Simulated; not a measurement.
# C_P in BP (F-43m), charge +1

How does the lattice of BP (F-43m) respond to C_P at charge +1, and which states lie at the filling edge? The model is a cell of 54 host atoms with 1 P taken out and 1 C put in.

Program: an electronic-structure code. Level of theory: plane-wave PAW DFT, r2SCAN; relaxation and single points of a defect supercell at fixed charge in a uniform background. Results are calculated unless marked as measured.

## 1. Set-up

The cell holds 54 atoms: 27 B, 26 P and 1 C. Its edges and angles: a = 9.623 Å, b = 9.623 Å, c = 9.623 Å, α = 60.0°, β = 60.0°, γ = 60.0°. It derives from BP (space group F-43m). Nearest the centre at fractional (0.250, 0.583, 0.583): C10 at 0.00 Å, B35 at 1.96 Å, B29 at 1.96 Å, B17 at 1.96 Å, B33 at 1.96 Å, P28 at 3.21 Å, P14 at 3.21 Å, P6 at 3.21 Å. The cell carries charge +1.

Coordinates:

```xyz
54
Lattice="0.0000 6.8046 6.8046 6.8046 0.0000 6.8046 6.8046 6.8046 0.0000" Properties=species:S:1:pos:R:3 pbc="T T T"
B     0.0000    0.0000    0.0000
P     3.4023    3.4023    3.4023
B     2.2682    2.2682    0.0000
P     5.6705    5.6705    3.4023
B     4.5364    4.5364    0.0000
P     7.9386    7.9386    3.4023
B     2.2682    0.0000    2.2682
P     5.6705    3.4023    5.6705
B     4.5364    2.2682    2.2682
C     7.9386    5.6705    5.6705
B     6.8046    4.5364    2.2682
P    10.2068    7.9386    5.6705
B     4.5364    0.0000    4.5364
P     7.9386    3.4023    7.9386
B     6.8046    2.2682    4.5364
P    10.2068    5.6705    7.9386
B     9.0727    4.5364    4.5364
P    12.4750    7.9386    7.9386
B     0.0000    2.2682    2.2682
P     3.4023    5.6705    5.6705
B     2.2682    4.5364    2.2682
P     5.6705    7.9386    5.6705
B     4.5364    6.8046    2.2682
P     7.9386   10.2068    5.6705
B     2.2682    2.2682    4.5364
P     5.6705    5.6705    7.9386
B     4.5364    4.5364    4.5364
P     7.9386    7.9386    7.9386
B     6.8046    6.8046    4.5364
P    10.2068   10.2068    7.9386
B     4.5364    2.2682    6.8046
P     7.9386    5.6705   10.2068
B     6.8046    4.5364    6.8046
P    10.2068    7.9386   10.2068
B     9.0727    6.8046    6.8046
P    12.4750   10.2068   10.2068
B     0.0000    4.5364    4.5364
P     3.4023    7.9386    7.9386
B     2.2682    6.8046    4.5364
P     5.6705   10.2068    7.9386
B     4.5364    9.0727    4.5364
P     7.9386   12.4750    7.9386
B     2.2682    4.5364    6.8046
P     5.6705    7.9386   10.2068
B     4.5364    6.8046    6.8046
P     7.9386   10.2068   10.2068
B     6.8046    9.0727    6.8046
P    10.2068   12.4750   10.2068
B     4.5364    4.5364    9.0727
P     7.9386    7.9386   12.4750
B     6.8046    6.8046    9.0727
P    10.2068   10.2068   12.4750
B     9.0727    9.0727    9.0727
P    12.4750   12.4750   12.4750
```

The host's dielectric constants go in as inputs: 9.31 for the electrons alone, 9.42 with the ions, computed on the host (DFPT, PBEsol, on the r2SCAN cell), and a cell off the functional's own equilibrium shifts the ionic part.

The cell's shortest repeat is 9.6 Å.

The run is spin-polarised, with the moment locked to 2 μB.

## 2. Geometry, r2SCAN

Random displacements of about 0.05 Å break the site symmetry at the start, so that the relaxation can reach a distorted minimum if there is one. Forces are taken on a 2×2×2 shifted mesh. The cell holds 1 electron fewer than the neutral one, with a uniform background that keeps it neutral on the whole. The moment is locked at 2 μB to get this spin state; other moments, where tried, are runs of their own.

File qp1_M2.relax/input.yaml:

```yaml
crystal:
  lattice:
    - [0.0, 2.26818541, 2.26818541]
    - [2.26818541, 0.0, 2.26818541]
    - [2.26818541, 2.26818541, 0.0]
  atoms:
    - { symbol: B, position: [0.0, 0.0, 0.0] }
    - { symbol: P, position: [0.75, 0.75, 0.75] }
  supercell: [3, 3, 3]
  defects: [{ substitution: { at: 9, symbol: C } }]
total_charge: 1
basis:
  ecutwfc: 500
  xc_grid: 2
hamiltonian:
  xc: r2scan
  pseudopotentials: { kind: paw, paw: { folder: soft_1 } }
kpoints:
  mp_grid: { grid: [2, 2, 2], shift: [0.5, 0.5, 0.5] }
magnetization:
  spin_polarized: true
  initial_magnetization: 2
  spin_locking: { lock_magnetization: hard }
scf:
  occupations: { method: fixed }
  max_iter: 100
output:
  forces: true
  charged_corrections: { epsilon: 9.31, static_epsilon: 9.42 }
relax:
  f_tol: 0.02
  max_steps: 80
  random_displacement: { amplitude: 0.05, seed: 2481 }
checkpoint:
  write: "../qp1_M2.relax.run"
  compress: false
  write_wavefunctions: true
  write_every: 100000
```

Run with:

```sh
$ dft run input.yaml --threads 4 --pin off --max-ram 7536MiB --backend cpu --events-out ev --progress --plain --runs-dir out
```

Numbers of over 12 decimals in the logs are rounded to 6 here.

Log:

```text
[... repeated set-up lines and file paths are left out, and long positions are rounded to six places ...]
Warning: This run holds its total moment fixed (magnetization.spin_locking.lock_magnetization: hard) and mixes its density by anderson or broyden (scf.mixing.algorithm, typed or taken by auto). [...]
Engine: dft, aarch64-unknown-linux-gnu
Pseudopotentials: kind: paw
Pseudopotential: B, paw, valence charge 3, recommended cutoff 500 eV (meta_gga), soft_1/B.paw
Pseudopotential: P, paw, valence charge 5, recommended cutoff 500 eV (meta_gga), soft_1/P.paw
Pseudopotential: C, paw, valence charge 4, recommended cutoff 500 eV (meta_gga), soft_1/C.paw
Functional definition: r2SCAN
  parameter k0 = 0.174
  parameter k1 = 0.065
  parameter a1 = 4.9479
  exchange = r2scan_x(k0 = k0, k1 = k1, a1 = a1)
  correlation = r2scan_c
Crystal: 54 atoms, lattice volume = 630.129 Å³
Basis set: ecut = 500 eV, 16049 PW (Γ), exchange–correlation on 144×144×144 points (8 copies of the dense FFT grid, shifted against one another)
Bands: 162, of which v1, the nominal top of the filled ones, is band 107 counted from 1 (106 counted from 0)
Symmetry: 1 space group operations
k-points: 4 of 8 (time reversal used)
Non-local potential: B, projectors of the file, l = 0: 2, l = 1: 2, l = 2: 1
Non-local potential: P, projectors of the file, l = 0: 2, l = 1: 2, l = 2: 1
Non-local potential: C, projectors of the file, l = 0: 2, l = 1: 2, l = 2: 1
PAW form: soft (Blöchl's): semilocal exchange-correlation on the pseudo side does not see the compensation charge
PAW frozen core: B, regenerated for the run's functional (the file was generated under x = pbe(κ = 0.804, μ = 0.219515), c = pbe(β = 0.066725))
PAW frozen core: P, regenerated for the run's functional (the file was generated under x = pbe(κ = 0.804, μ = 0.219515), c = pbe(β = 0.066725))
PAW frozen core: C, regenerated for the run's functional (the file was generated under x = pbe(κ = 0.804, μ = 0.219515), c = pbe(β = 0.066725))
PAW one-centre angular grid: B, 302 points (default); XC on 223 of its mesh's 2233 points in the sphere
PAW one-centre angular grid: P, 302 points (default); XC on 160 Gauss nodes
PAW one-centre angular grid: C, 302 points (default); XC on 219 of its mesh's 2255 points in the sphere
Initial density: superposition of atomic densities (chi_scale 0.1, normalization cell, long waves kept (reshape's long-wave potential 0.13 eV rms))
Starting moments: Σ|m| = 2 μB on 54 of 54 sites
Initial wavefunctions: pseudopotential atomic-orbital guess
Functional: x = r2scan, c = r2scan; τ floored in thin density (d = 2e-4 eV/Å³)
SCF iter   1: F=—  HF=-24255.085159 eV  |F-HF|=—  |Δ(HF+E_count)|=         —  Δρ=4.22e-2 (↑4.22e-2 ↓4.07e-2)  dr2=4.58e1  dr2_τ=1.33e0  dr2_m=2.32e-2  M=2.000 μB ∫|m|=2.000 μB  β_m=1.20  ethr=3.10e-3  ⟨swp⟩=6.0  Hψ=4731  notcnv=0  defer=393
preconditioner: auto → Resta (q_TF=auto, 2.279 Å⁻¹)  ε∞=4.5  [insulator: Δε(μ)=0.187 eV  Ē_g=11.590 eV  n_scr=136 (ndim 8)  ℏωp=21.6 eV  f_vac=0.000  ε∞_Penn≈4.5]
spin=Collinear: Resta preconditioning applied to the charge; magnetization (m = ρ↑ − ρ↓) channel mixes plain (no charge-response kernel on spin).
SCF iter   2: F=—  HF=-24248.992263 eV  |F-HF|=—  |Δ(HF+E_count)|=    6.09e0  Δρ=2.90e-2 (↑2.90e-2 ↓2.86e-2)  dr2=2.09e1  dr2_τ=4.49e-2  dr2_m=6.94e-4  M=2.000 μB ∫|m|=2.078 μB  β_m=1.20  ethr=3.10e-3  ⟨swp⟩=2.0  Hψ=2102  notcnv=0  defer=409  κ⁻¹=1.0e0(r=1)
SCF iter   3: F=—  HF=-24246.068779 eV  |F-HF|=—  |Δ(HF+E_count)|=    2.92e0  Δρ=1.04e-2 (↑1.01e-2 ↓1.04e-2)  dr2=2.45e0  dr2_τ=9.37e-3  dr2_m=1.03e-3  M=2.000 μB ∫|m|=2.124 μB  β_m=1.20  ethr=3.10e-3  ⟨swp⟩=2.0  Hψ=1809  notcnv=0  defer=407  κ⁻¹=6.5e-2(r=2)
SCF iter   4: F=—  HF=-24245.988504 eV  |F-HF|=—  |Δ(HF+E_count)|=   8.03e-2  Δρ=4.95e-3 (↑4.95e-3 ↓4.93e-3)  dr2=6.44e-1  dr2_τ=2.01e-3  dr2_m=1.45e-4  M=2.000 μB ∫|m|=2.077 μB  β_m=1.20  ethr=1.14e-3  ⟨swp⟩=3.0  Hψ=1567  notcnv=0  defer=422  κ⁻¹=9.2e-3(r=3)
SCF iter   5: F=—  HF=-24245.965117 eV  |F-HF|=—  |Δ(HF+E_count)|=   2.34e-2  Δρ=1.28e-3 (↑1.15e-3 ↓1.28e-3)  dr2=4.37e-2  dr2_τ=3.80e-4  dr2_m=1.89e-4  M=2.000 μB ∫|m|=2.054 μB  β_m=1.20  ethr=3.01e-4  ⟨swp⟩=3.0  Hψ=1790  notcnv=0  defer=424  κ⁻¹=5.1e-4(r=4)
SCF iter   6: F=—  HF=-24245.971562 eV  |F-HF|=—  |Δ(HF+E_count)|=   6.44e-3  Δρ=6.48e-4 (↑6.24e-4 ↓6.48e-4)  dr2=6.09e-3  dr2_τ=1.54e-4  dr2_m=1.22e-4  M=2.000 μB ∫|m|=2.070 μB  β_m=1.20  ethr=2.04e-5  ⟨swp⟩=3.0  Hψ=1604  notcnv=0  defer=424  κ⁻¹=1.3e-4(r=5)
SCF iter   7: F=—  HF=-24245.972973 eV  |F-HF|=—  |Δ(HF+E_count)|=   1.41e-3  Δρ=4.72e-4 (↑4.66e-4 ↓4.72e-4)  dr2=2.61e-3  dr2_τ=8.65e-5  dr2_m=1.94e-6  M=2.000 μB ∫|m|=2.065 μB  β_m=1.20  ethr=2.84e-6  ⟨swp⟩=2.0  Hψ=1954  notcnv=0  defer=424  κ⁻¹=2.5e-5(r=6)
SCF iter   8: F=—  HF=-24245.974721 eV  |F-HF|=—  |Δ(HF+E_count)|=   1.75e-3  Δρ=1.08e-4 (↑1.08e-4 ↓1.00e-4)  dr2=1.38e-4  dr2_τ=2.59e-6  dr2_m=6.73e-6  M=2.000 μB ∫|m|=2.068 μB  β_m=1.20  ethr=1.22e-6  ⟨swp⟩=2.0  Hψ=1570  notcnv=0  defer=424  κ⁻¹=3.4e-6(r=7)
SCF iter   9: F=—  HF=-24245.974835 eV  |F-HF|=—  |Δ(HF+E_count)|=   1.13e-4  Δρ=3.30e-5 (↑3.30e-5 ↓3.18e-5)  dr2=2.45e-5  dr2_τ=3.63e-7  dr2_m=4.77e-7  M=2.000 μB ∫|m|=2.067 μB  β_m=1.20  ethr=6.47e-8  ⟨swp⟩=2.0  Hψ=1682  notcnv=0  defer=424  κ⁻¹=1.2e-6(r=8)
SCF iter  10: F=—  HF=-24245.974835 eV  |F-HF|=—  |Δ(HF+E_count)|=   3.78e-8  Δρ=1.18e-5 (↑1.05e-5 ↓1.18e-5)  dr2=2.09e-6  dr2_τ=1.68e-7  dr2_m=1.16e-7  M=2.000 μB ∫|m|=2.066 μB  β_m=1.20  ethr=4.67e-9  ⟨swp⟩=4.2  Hψ=3504  notcnv=0  κ⁻¹=3.3e-7(r=8)
SCF iter  11: F=-24245.974832 eV  HF=-24245.974833 eV  |F-HF|=8.30e-7  |Δ(HF+E_count)|=   1.84e-6  Δρ=5.64e-6 (↑5.60e-6 ↓5.64e-6)  dr2=4.31e-7  dr2_τ=5.91e-8  dr2_m=1.33e-8  M=2.000 μB ∫|m|=2.066 μB  ethr=9.78e-10  ⟨swp⟩=3.0  Hψ=2832  notcnv=0
SCF 1 converged in 11 iterations: F = -24245.974832 eV  dr2 = 4.31e-7
  greatest PAW one-centre occupation: 0.766 electrons in one spin orbital (limit 2), on the P atom at site 5 (counted from 0), in its partial waves of l = 0
relax step   1: F+E_penalty+E_count = -24245.97483210 eV  Δ(F+E_penalty+E_count) = +0.000e0 eV  max|allowed force component| = 2.249e0 eV/Å  Δτ_max = 0.0000 Å  (11 SCF iters, dr2 threshold 1.00e-5 eV, accepted)
[... the SCF cycles and remarks between the steps are left out from here to the last step ...]
relax step   2: F+E_penalty+E_count = -24248.02311412 eV  Δ(F+E_penalty+E_count) = -2.048e0 eV  max|allowed force component| = 1.241e0 eV/Å  Δτ_max = 0.1924 Å  (8 SCF iters, dr2 threshold 1.00e-4 eV, accepted)
[...]
SCF iter   2: F=—  HF=-24248.629421 eV  |F-HF|=—  |Δ(HF+E_count)|=   4.49e-5  Δρ=7.01e-5 (↑7.01e-5 ↓6.98e-5)  dr2=1.20e-4  dr2_τ=3.23e-7  dr2_m=2.66e-8  M=2.000 μB ∫|m|=2.056 μB  β_m=1.20  ethr=1.58e-7  ⟨swp⟩=1.9  Hψ=1617  notcnv=0  defer=424  κ⁻¹=1.0e0(r=1)
SCF iter   3: F=—  HF=-24248.629422 eV  |F-HF|=—  |Δ(HF+E_count)|=   5.04e-7  Δρ=3.14e-5 (↑3.14e-5 ↓3.09e-5)  dr2=1.78e-5  dr2_τ=5.17e-8  dr2_m=1.07e-8  M=2.000 μB ∫|m|=2.056 μB  β_m=1.20  ethr=5.62e-8  ⟨swp⟩=2.0  Hψ=1378  notcnv=0  defer=410  κ⁻¹=1.0e-1(r=2)
SCF iter   4: F=—  HF=-24248.629201 eV  |F-HF|=—  |Δ(HF+E_count)|=   2.20e-4  Δρ=1.70e-5 (↑1.68e-5 ↓1.70e-5)  dr2=5.78e-6  dr2_τ=1.80e-8  dr2_m=1.99e-9  M=2.000 μB ∫|m|=2.056 μB  β_m=1.20  ethr=8.33e-9  ⟨swp⟩=2.4  Hψ=1674  notcnv=0  defer=405  κ⁻¹=1.1e-2(r=3)
SCF iter   5: F=—  HF=-24248.629202 eV  |F-HF|=—  |Δ(HF+E_count)|=   5.06e-7  Δρ=4.37e-6 (↑4.09e-6 ↓4.37e-6)  dr2=4.14e-7  dr2_τ=1.24e-9  dr2_m=3.07e-9  M=2.000 μB ∫|m|=2.056 μB  β_m=1.20  ethr=2.70e-9  ⟨swp⟩=2.5  Hψ=1586  notcnv=0  defer=405  κ⁻¹=7.3e-4(r=4)
SCF iter   6: F=—  HF=-24248.629202 eV  |F-HF|=—  |Δ(HF+E_count)|=   1.11e-7  Δρ=1.98e-6 (↑1.98e-6 ↓1.73e-6)  dr2=9.45e-8  dr2_τ=4.90e-10  dr2_m=5.78e-10  M=2.000 μB ∫|m|=2.056 μB  β_m=1.20  ethr=4.67e-11  ⟨swp⟩=4.0  Hψ=3612  notcnv=0  κ⁻¹=1.8e-4(r=5)
SCF iter   7: F=-24248.629202 eV  HF=-24248.629202 eV  |F-HF|=2.21e-9  |Δ(HF+E_count)|=   8.59e-9  Δρ=8.23e-7 (↑8.23e-7 ↓7.74e-7)  dr2=1.54e-8  dr2_τ=8.74e-11  dr2_m=2.03e-10  M=2.000 μB ∫|m|=2.056 μB  ethr=4.42e-11  ⟨swp⟩=4.0  Hψ=3162  notcnv=0
SCF 5 converged in 7 iterations: F = -24248.629202 eV  dr2 = 1.54e-8
relax step   5: F+E_penalty+E_count = -24248.62920212 eV  Δ(F+E_penalty+E_count) = -4.675e-4 eV  max|allowed force component| = 5.368e-3 eV/Å  Δτ_max = 0.0029 Å  (7 SCF iters, accepted)
NSCF: frozen V_eff on 4 k-points
the band table was solved once a step of the walk had ended and its energy, with any forces and stress, was formed, with the checks that follow a solve (7887 applications of the Hamiltonian). They found nothing against the state; [...]
iter 1 solved again at ethr=7.23e-12 eV; its pass at ethr=3.10e-3 eV (dr2=1.55e-8 eV) is discarded
SCF iter   1: F=—  HF=-24248.629202 eV  |F-HF|=—  |Δ(HF+E_count)|=         —  Δρ=8.22e-7 (↑8.22e-7 ↓7.73e-7)  dr2=1.55e-8  dr2_τ=8.71e-11  dr2_m=2.02e-10  M=2.000 μB ∫|m|=2.056 μB  β_m=1.20  ethr=7.23e-12  ⟨swp⟩=1.0  Hψ=3624  notcnv=0
SCF iter   2: F=-24248.629202 eV  HF=-24248.629202 eV  |F-HF|=1.68e-9  |Δ(HF+E_count)|=   2.53e-9  Δρ=5.89e-7 (↑5.88e-7 ↓5.89e-7)  dr2=8.60e-9  dr2_τ=4.47e-11  dr2_m=1.55e-11  M=2.000 μB ∫|m|=2.056 μB  ethr=7.22e-12  ⟨swp⟩=2.0  Hψ=2184  notcnv=0
SCF 6 converged in 2 iterations: F = -24248.629202 eV  dr2 = 8.60e-9
NSCF: frozen V_eff on 4 k-points
the band table was solved once a step of the walk had ended and its energy, with any forces and stress, was formed, with the checks that follow a solve (4924 applications of the Hamiltonian). They found nothing against the state; [...]
SCF converged after 2 iterations
Stability not checked: this state was not tested for a lower state beside it, because the mixer in use, unlike msr1, does not test its closes by its own steps (another_mixer; see scf.mixing.algorithm and scf.lower_state_search)
Magnetization: 2.0000 μB (108.0000 up, 106.0000 down)
Absolute magnetization: 2.0556 μB (∫|ρ↑−ρ↓|, with the PAW one-centre terms)
Spin contamination: 0.0010 ħ² per cell (⟨S²⟩ above its minimum at these occupations)
Per-site moments (μB) at R_I (Å): [(0.020371, 0.810545), (0.021275, 0.809809), (0.026661, 0.808771), [... 51 left out ...]
Free energy (F): -24248.629202 eV
Harris-Foulkes:  -24248.629202 eV  (|F-HF|=1.68e-9)
Internal energy: -24248.629202 eV  (E = F + TS)
E sigma→0 (E₀):  -24248.629202 eV
Fermi energy:    8.629174 (↑ 8.836319, ↓ 8.163382) eV
--- Per-component energies (eV) ---
  E_band       = 471.045660
  E_kinetic    = 3224.627997
  E_local      = -1689.049715  (includes V_loc(G=0)·N_el)
  E_nonlocal   = 1038.396626
  E_hartree    = 473.839411
  E_xc         = -2696.106486
  E_vxc        = -2909.280570  (∫ρ·V_xc dr)
  E_paw        = -16964.995317  (= ΣΔE_a)
  E_vpaw       = -273.934380  (= ΣTr[D̂ρ^β])
  E_aug_tail   = 0.000008  (compensation charges beyond the density's cutoff)
  E_vtau       = 132.606972  (kinetic-family band-sum trace: ∫τ·v_τ [+ j·A + Jᵃ·Aᵃ] dr)
  E_ewald      = -7632.457114
  E_core_change = -2.884612  (= ΣΔE_core)
  E_smearing   = -0.000000  (= −TS)
  E_closure    = 0.000000  (closes the sum)
  E_deformation_potential = 16.054587  (in the stress; not in F)
  Σ components = -24248.629202   (vs F -24248.629202, Δ=0.00e0)
--- Forces (eV/Å), atoms counted from 1 ---
  atom   1  B      0.00001644    -0.00116780    -0.00218734
  atom   2  P     -0.00096620    -0.00009020    -0.00069622
  [... 5 atoms left out ...]
  atom   8  P      0.00025431     0.00004783     0.00001750
  [... 1 atom left out ...]
  atom  10  C     -0.00160686    -0.00543811    -0.00030430
  [... 3 atoms left out ...]
  atom  14  P     -0.00280093     0.00095149     0.00005747
  [... 1 atom left out ...]
  atom  16  P     -0.00311769     0.00038265    -0.00212651
  atom  17  B     -0.00116025     0.00296799     0.00182564
  [... 4 atoms left out ...]
  atom  22  P      0.00385536    -0.00186022    -0.00296243
  [... 3 atoms left out ...]
  atom  26  P      0.00176809    -0.00005135    -0.00034009
  [... 2 atoms left out ...]
  atom  29  B     -0.00155833     0.00185952    -0.00227566
  [... 3 atoms left out ...]
  atom  33  B      0.00107874     0.00182832    -0.00007585
  [... 1 atom left out ...]
  atom  35  B      0.00482999     0.00373572     0.00382627
  [... 19 atoms left out ...]
  max |Σ_I F_I| component: 3.96e-3 eV/Å
--- Charged-cell corrections in eV (Makov–Payne, q = +1.000 e, ε = 9.420) ---
  F (periodic)     = -24248.629202  (uncorrected; the corrections below are reported, never added to it)
  E_corr1          = +0.257494  (monopole, q²α_M/2εL)
  F Makov-Payne    = -24248.371708  (F + E_corr1; no measured alignment; for a localised charge, not one spread in a band: unchecked)
  no potential alignment in this run, which stands beside a crystal: run the host's input off dft write-host-input, and read the two finished runs by dft place-levels (neither reads a slab, a wire or a sheet, whose cell leaves a vacuum)
--- Band table (eV; the first three rows and the last of 8) ---
  k-point 0 ↑: bands = ["-7.0571", "-6.0308", "-5.3891", "-5.3758", [... 154 left out ...] "15.0826", "15.5571", "15.5571", "15.6471"]
  k-point 1 ↑: bands = ["-6.7129", "-6.3650", "-6.0229", "-5.6893", [... 154 left out ...] "15.3750", "15.5460", "15.5599", "15.6259"]
  [... further k-points left out ...]
--- Relaxed structure (5 steps of the walk, 5 accepted, 0 SCFs on fresh bases) ---
  F+E_penalty+E_count = -24248.62920212 eV   max|allowed force component| = 5.368e-3 eV/Å
  atoms:
    - { symbol: B, position: [0.000927, -0.000416, 0.000214] }
    - { symbol: P, position: [0.250678, 0.249645, 0.250287] }
    [... 5 atoms left out ...]
    - { symbol: P, position: [0.250616, 0.582825, 0.254399] }
    [... 1 atom left out ...]
    - { symbol: C, position: [0.250619, 0.582803, 0.583482] }
    [... 3 atoms left out ...]
    - { symbol: P, position: [0.250569, 0.912395, 0.254460] }
    [... 1 atom left out ...]
    - { symbol: P, position: [0.250561, 0.912298, 0.583412] }
    - { symbol: B, position: [0.031008, 0.656296, 0.656928] }
    [... 4 atoms left out ...]
    - { symbol: P, position: [0.580210, 0.253807, 0.583414] }
    [... 3 atoms left out ...]
    - { symbol: P, position: [0.580185, 0.582782, 0.254449] }
    [... 2 atoms left out ...]
    - { symbol: B, position: [0.324073, 0.363269, 0.656919] }
    [... 3 atoms left out ...]
    - { symbol: B, position: [0.324071, 0.656286, 0.363880] }
    [... 1 atom left out ...]
    - { symbol: B, position: [0.324056, 0.656252, 0.656897] }
    [... 19 atoms left out ...]
```

Elapsed: 5.3 min, on 4 threads of Arm Neoverse V1, shared host; peak memory 3.5 GiB; 21 min of CPU time.

Step by step:

| step | energy less that of the first step (eV) | largest force component (eV/Å) |
| --- | --- | --- |
| 1 | 0.0000 | 2.2492 |
| 2 | -2.0483 | 1.2413 |
| 3 | -2.6484 | 0.1280 |
| 4 | -2.6539 | 0.0310 |
| 5 | -2.6544 | 0.0054 |

The atoms that moved most (Å, from the sites as typed, ahead of the random displacement, the mean shift of all atoms taken out):

| atom | dx | dy | dz | length |
| --- | --- | --- | --- | --- |
| B29 | 0.138 | -0.136 | 0.138 | 0.238 |
| B33 | 0.138 | 0.138 | -0.136 | 0.238 |
| B17 | -0.136 | 0.138 | 0.138 | 0.238 |
| B35 | -0.137 | -0.137 | -0.137 | 0.237 |
| P12 | -0.029 | -0.029 | -0.003 | 0.040 |
| P16 | -0.029 | -0.003 | -0.029 | 0.040 |
| P28 | -0.003 | -0.028 | -0.029 | 0.040 |
| P14 | 0.002 | 0.027 | -0.028 | 0.039 |

The largest force component ends at 0.0054 eV/Å, within the tolerance of 0.02 eV/Å. The energy fell by 2.65 eV, counted from the randomly displaced start.

Neighbours of C10 at the end:

| atom | distance (Å) |
| --- | --- |
| B29 | 1.725 |
| B33 | 1.725 |
| B17 | 1.726 |
| B35 | 1.731 |
| P4 | 3.167 |
| P8 | 3.167 |
| P46 | 3.167 |
| P6 | 3.169 |
| P48 | 3.169 |
| P22 | 3.169 |
| P26 | 3.169 |
| P52 | 3.169 |
| P14 | 3.169 |
| P12 | 3.170 |
| P28 | 3.170 |
| P16 | 3.170 |

(Part 1 of 2 ends here.)

[Logs are printed without paths, hosts, clocks, repeated set-up lines and the standing remarks that a program may print on its own settings, such as how far it seeks lower states.]

[Hosts, paths, dates, database ids (printed as entryN), source tags and the programs' standing remarks are cut or masked in the printed files.]

[A defect's name tells the site on which it was built; relaxed atoms can leave that site.]

[For some hosts the program warned that the k-mesh of the response run may be too coarse for force constants and the static dielectric constant; such warnings are not shown here.]
